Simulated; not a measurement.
# The substitutional impurity Bi_Ga in GaN (F-43m) at charge 0, part 2 of 2

Wanted: the geometry of Bi_Ga at charge 0 in GaN (F-43m), and the states that it brings. We take a cell of 54 host atoms with 1 Ga taken out and 1 Bi put in.

Plane-wave PAW DFT, r2SCAN; relaxation and single points of a defect supercell.

So far: Set-up; Geometry, r2SCAN.

## (3) Single point

Level of this step: plane-wave PAW DFT, r2SCAN; single point of a neutral defect supercell on the structure relaxed with r2SCAN; PAW set soft_1.

This run also reports how far each state near the gap is spread.

The input, q0.point/input.yaml:

```yaml
crystal:
  checkpoint: "../q0.relax.run"
  host: checkpoint
basis:
  ecutwfc: 500
  xc_grid: 2
hamiltonian:
  xc: r2scan
  pseudopotentials: { kind: paw, paw: { folder: soft_1 } }
kpoints:
  mp_grid: { grid: [2, 2, 2], shift: [0.5, 0.5, 0.5] }
scf:
  occupations: { method: fixed }
  max_iter: 80
output:
  forces: true
  eigenvalues: true
  charged_corrections:
    epsilon: 6.0
    static_epsilon: 10.56
    defect_position: [0.333333, 0.666667, 0.666667]
  eigenstates: { localisation: true }
  populations: true
  band_densities: [{ bands: [v1, v1] }, { bands: [c1, c1] }]
  write_density: true
  write_potential: true
  volumetric_format: npy
  elf: true
checkpoint:
  read: "../q0.relax.run"
  write: "../q0.point.run"
  compress: false
  write_wavefunctions: false
  write_every: 100000
```

On the command line:

```console
> dft run input.yaml --threads 4 --pin off --max-ram 7536MiB --backend cpu --events-out ev --progress --plain --runs-dir out
```

Numbers of over 12 decimals in the logs are rounded to 6 here.

Log:

```text
[...]
crystal.checkpoint: the structure is that of <dir>, a `relax` run, at its step 5: its result, under r2scan at a charge of 0 e; 54 atoms read, 0 with a starting moment; crystal.structure_sha256 for this input is
[...]
Crystal: 54 atoms, lattice volume = 614.353 Å³
Basis set: ecut = 500 eV, 15593 PW (Γ), exchange–correlation on 144×144×144 points (8 copies of the dense FFT grid, shifted against one another)
Bands: 298, of which v1, the nominal top of the filled ones, is band 244 counted from 1 (243 counted from 0)
Symmetry: 1 space group operations
[...]
k-points: 4 of 8 (time reversal used)
[...]
Stability of the state it starts from, as read at its close in the unpolarized treatment: not read negative (Ritz values of 1 − χ₀K, real part plus size of imaginary part, from 1.1 to 1.9, by its mixing steps under no symmetry)
[...]
SCF iter   1: F=—  HF=-121379.591440 eV  |F-HF|=—  |Δ(HF+E_count)|=         —  Δρ=1.51e-6  dr2=1.22e-8  dr2_τ=1.19e-9  ethr=7.89e-12  ⟨swp⟩=3.0  Hψ=2938  notcnv=0
[...]
SCF iter   2: F=-121379.591440 eV  HF=-121379.591440 eV  |F-HF|=3.25e-9  |Δ(HF+E_count)|=   5.91e-9  Δρ=9.97e-7  dr2=5.43e-9  dr2_τ=1.19e-10  ethr=2.50e-12  ⟨swp⟩=6.0  Hψ=5970  notcnv=0
SCF 1 converged in 2 iterations: F = -121379.591440 eV  dr2 = 5.43e-9
[...]
SCF converged after 2 iterations
Free energy (F): -121379.591440 eV
[...]
Internal energy: -121379.591440 eV  (E = F + TS)
E sigma→0 (E₀):  -121379.591440 eV
Fermi energy:    11.732124 eV
[...]
--- Forces (eV/Å), atoms counted from 1 ---
  atom   1  Ga     0.00063636    -0.00036538    -0.00049900
  atom   2  N     -0.00014141    -0.00025316    -0.00012446
  [... 10 atoms left out ...]
  atom  13  Ga    -0.00077080    -0.00050707     0.00120110
  [... 3 atoms left out ...]
  atom  17  Ga     0.00016257     0.00089832    -0.00006558
  atom  18  N      0.00189928    -0.00030571     0.00107941
  [... 6 atoms left out ...]
  atom  25  Ga     0.00009417     0.00041328     0.00064716
  [... 3 atoms left out ...]
  atom  29  Ga    -0.00009878    -0.00099655     0.00051384
  atom  30  N      0.00160200     0.00127563     0.00221657
  [... 3 atoms left out ...]
  atom  34  N      0.00037512     0.00216285     0.00184368
  atom  35  Bi    -0.00231929    -0.00283262    -0.00463404
  atom  36  N     -0.00005742     0.00025405     0.00186852
  [... 10 atoms left out ...]
  atom  47  Ga    -0.00030325     0.00006196    -0.00089158
  [... 7 atoms left out ...]
  max |Σ_I F_I| component: 4.36e-3 eV/Å
--- Band table (eV) ---
[...]
[... further k-points left out ...]
--- Löwdin populations: 54 sites ---
  site symbol       q [e]
     0     Ga     12.1643
     1      N      5.8055
  [... 10 atoms left out ...]
    12     Ga     12.1858
  [... 3 atoms left out ...]
    16     Ga     12.1854
    17      N      5.8541
  [... 6 atoms left out ...]
    24     Ga     12.1858
  [... 3 atoms left out ...]
    28     Ga     12.1854
    29      N      5.8543
  [... 3 atoms left out ...]
    33      N      5.8543
    34     Bi     13.6301
    35      N      5.8540
  [... 10 atoms left out ...]
    46     Ga     12.1858
  [... 7 atoms left out ...]
  spilling = 0.001803 (of n_electrons = 488.000000)
--- Band densities, each state counted as filled ---
  window                                       electrons  max residual (eV)  cut levels
  bands: [v1, v1]                               2.000000             1.6e-9           0
  bands: [c1, c1]                               2.000000             1.9e-5           0
```

It took 50 s on 4 threads of Arm Neoverse V2, shared host; peak memory 4.3 GiB.

States next to the filling edge at the first k-point, on the run's own zero (eigenstates.tsv). The participation number counts the atoms that a state is spread over, of 54; bands count from 0.

| spin | band | energy (eV) | occupation | participation | largest share on | share |
| --- | --- | --- | --- | --- | --- | --- |
| both | 238 | 9.059 | 2.00 | 31.0 | N34 | 0.06 |
| both | 239 | 9.290 | 2.00 | 36.0 | N50 | 0.05 |
| both | 240 | 9.290 | 2.00 | 36.0 | N20 | 0.05 |
| both | 241 | 9.748 | 2.00 | 35.0 | N50 | 0.05 |
| both | 242 | 9.748 | 2.00 | 35.0 | N20 | 0.05 |
| both | 243 | 11.397 | 2.00 | 8.1 | N36 | 0.16 |
| both | 244 | 12.856 | 0.00 | 51.1 | Bi35 | 0.03 |
| both | 245 | 13.893 | 0.00 | 20.0 | Bi35 | 0.16 |
| both | 246 | 13.988 | 0.00 | 16.5 | Bi35 | 0.19 |
| both | 247 | 13.989 | 0.00 | 16.5 | Bi35 | 0.19 |
| both | 248 | 14.506 | 0.00 | 51.2 | Ga9 | 0.03 |

Under r2SCAN at the first k-point of a 2×2×2 shifted mesh, the highest filled state is spread over 8 of 54 atoms, and the lowest empty one, 1.46 eV above it, is spread over 51 of 54 atoms.

Valence electrons by atom (Löwdin), nearest atoms first, with the excess over far atoms of the same element, which can also hold differences between inequivalent host sites (the log counts sites from 0):

| atom | distance from the centre (Å) | electrons | excess |
| --- | --- | --- | --- |
| Bi35 | 0.01 | 13.630 | - |
| N30 | 2.23 | 5.854 | 0.046 |
| N18 | 2.24 | 5.854 | 0.046 |
| N36 | 2.24 | 5.854 | 0.046 |
| N34 | 2.24 | 5.854 | 0.046 |
| Ga29 | 3.23 | 12.185 | 0.024 |
| Ga25 | 3.23 | 12.186 | 0.024 |
| Ga47 | 3.23 | 12.186 | 0.024 |

Smooth density of the highest filled band in the ac plane at fractional y = 0.667, through the centre, with atoms of Ga and Bi within 0.45 Å of it.

Ten steps, logarithmic in the rise over the least value, from '_' (-0.037 Å⁻³) to '@' (0.070 Å⁻³), each cell a mean:
```
######################################################
######################################################
##########################%%%%####################%%%%
####%%%%####%%%%####%%%%##%%%%%%##################%%%%
##%%@@@@%%%%%%@@%%##%%@@@@%%##%%####################%%
####%%@@%%##@@@@@@@@%%%%@@%%##########################
####%%%%%%##%%@@%%%%%%%%%%%%%%########################
%%##########%%@@++__%%@@%%##########%%##############%%
%%########%%@@@@@@**%%@@@@%%########%%################
############%%@@@@@@%%@@@@%%%%########################
##############%%%%%%%%%%%%%%%%########################
######################%%##############################
####################%%@@@@%%##########################
####################%%@@@@@@%%########################
########################%%%%##########################
################%%%%################%%################
##################%%######%%%%%%######################
############################%%%%######################
######################################################
######################################################
######################################################
######################################################
######################################################
%%##############%%%%################################%%
```
Columns run along a (9.5 Å), rows up along c (9.5 Å). Atoms in or near the plane, at fractional coordinates: Ga at (0.99, 0.00), Ga at (0.00, 0.33), Ga at (0.99, 0.67), Ga at (0.33, 0.00), Ga at (0.33, 0.33), Bi at (0.33, 0.67), Ga at (0.67, 0.00), Ga at (0.67, 0.33), Ga at (0.67, 0.67).

Smooth density of the lowest empty band in the ac plane at fractional y = 0.667, through the centre, with atoms of Ga and Bi within 0.45 Å of it.

Ten even steps from '_' (-0.53 × 1e-2 Å⁻³) to '@' (2.07 × 1e-2 Å⁻³), each cell a mean:
```
--::==++++++++==--::--::::::::::--::..::::::::::------
--::--++**##****==--::::------------::::::------------
--::::==**%%%%##++--::::----------::::::::::::--------
==----::==##@@@@**--::--====------::::::::::::::------
--====--::++%%@@%%==::--====------::::::::::::::::----
::::----::--****++++--::------::::::::::::::::::::::--
::::::::::--++**%%**==--::::::::::--::::::::::::::::::
::::------==++**@@@@##++++==----::::--::::::::::::::--
--::--====++**++**@@@@++####**++==------::::::::::::::
::::--==++++****++++**++%%@@%%##**==------::::::::----
::::::--==++++**++++==++**%%@@%%**++--::::::::::::::::
::::::::--==++++==--::::--++**##**==--::::::::::::::::
::--==--::--======--::----::==++**++--::--==--::::--::
::::--==--::--------::--==--::--====--::--++==::::----
::::::----::::::::::::::--==--::::::::::::----::::--::
__::::::::::::--::::::::--==------------::::::::::--..
..::--::::::::--::----::----------------::::::::::----
--::----::::::--::::::::------------::::::::::::------
::::::::::::::::::::::::::::--------::::::::::::----::
::::--::::::::::::::::::::::::----::::::::::::::::::::
::--++++--::::::::::::::::::::::--::::::::::::::::::::
::::--==--::::::::::::::::::::::::::::::::::::::::::::
--::::::::::::--::::::::::::::::::::::::::::::::::::--
--::----::------------::::::::::::....::::::::::::::--
```
Columns run along a (9.5 Å), rows up along c (9.5 Å). Atoms in or near the plane, at fractional coordinates: Ga at (0.99, 0.00), Ga at (0.00, 0.33), Ga at (0.99, 0.67), Ga at (0.33, 0.00), Ga at (0.33, 0.33), Bi at (0.33, 0.67), Ga at (0.67, 0.00), Ga at (0.67, 0.33), Ga at (0.67, 0.67).

ELF in the ac plane at fractional y = 0.667, through the centre, with atoms of Ga and Bi within 0.45 Å of it. It is the smooth field of the valence electrons, not physical close to the nuclei.

Ten even steps from '0' (0.01) to '9' (0.79), each cell a mean:
```
002233221001223220001222220
112210112112210012112210012
444310002344431012344320014
898631221479974113689862125
799852454358997312699995213
379963455436897322379997322
136753432233576310026997310
012433431224334210002575210
002212452114521221001233220
112210255334641012112211112
344320023434431012444320012
789862101234321013789862113
699996212468864212699996212
379997322369996322379997322
126997310137997310126997310
102576310003687310002576310
001233220001245320001233220
112210112112211112111210112
344320012333320002333320012
789862113689862013689862113
699995222699995212699995222
379997322369997322379997322
026997310026997310126997300
002576310002576310102575310
```
Columns run along a (9.5 Å), rows up along c (9.5 Å). Atoms in or near the plane, at fractional coordinates: Ga at (0.99, 0.00), Ga at (0.00, 0.33), Ga at (0.99, 0.67), Ga at (0.33, 0.00), Ga at (0.33, 0.33), Bi at (0.33, 0.67), Ga at (0.67, 0.00), Ga at (0.67, 0.33), Ga at (0.67, 0.67).

From the caveats of place-levels on the r2SCAN run of this state at a 2×2×2 shifted mesh, each cut to its opening words:

- charge 0: its alignment with the host at atomic sites is doubtful: the mean over the far sites moves by +0.1964 eV from their farther parts to their nearer, more than [...]

## (4) Summary of results

```
charge                                                                 : 0
total moment                                                           : none, the run has no spin polarisation
energy gained in the first finished relaxation of this state as set up : 4.27 eV, from the randomly displaced start
largest displacement from the ideal sites                              : 0.29 Å
neighbours of Bi35                                                     : N 2.24, N 2.24, N 2.24, N 2.24, Ga 3.23, Ga 3.23, Ga 3.23, Ga 3.23, Ga 3.23, Ga 3.23, Ga 3.23, Ga 3.23, Ga 3.23, Ga 3.23 Å
move of Bi35 off its site                                              : 0.00 Å
highest filled state at the first k-point                              : spread over 8 of 54 atoms
lowest empty state at the first k-point                                : 1.46 eV above it, spread over 51 of 54 atoms
```

In words: At charge 0 the cell relaxes by 4.27 eV from its start (a figure that depends in part on that start) in its first finished relaxation; after the last one (r2SCAN) atoms stand up to 0.29 Å from the ideal sites; at the first k-point the highest filled state is spread over 8 of 54 atoms and the lowest empty one lies 1.46 eV above it. place-levels (r2SCAN) holds charge 0 at 0 μB, and puts (+1/0) at 1.74 eV and (0/−1) at 2.25 eV (with band filling) above the valence top, with a gap of 2.17 eV. The energy fell by 4.274 eV from the randomly displaced start; against the sites as typed, N34 ends farthest off, by 0.29 Å, once the mean shift is taken out. Keep in mind: r2SCAN makes the gap too small and tends to spread out bound carriers; spin–orbit coupling, which can matter with heavy atoms, is left out.

[Logs are printed without paths, hosts, clocks, repeated set-up lines and the standing remarks that a program may print on its own settings, such as how far it seeks lower states.]

[Hosts, paths, dates, database ids (printed as entryN), source tags and the programs' standing remarks are cut or masked in the printed files.]

[A defect's name tells the site on which it was built; relaxed atoms can leave that site.]

[For some hosts the program warned that the k-mesh of the response run may be too coarse for force constants and the static dielectric constant; such warnings are not shown here.]
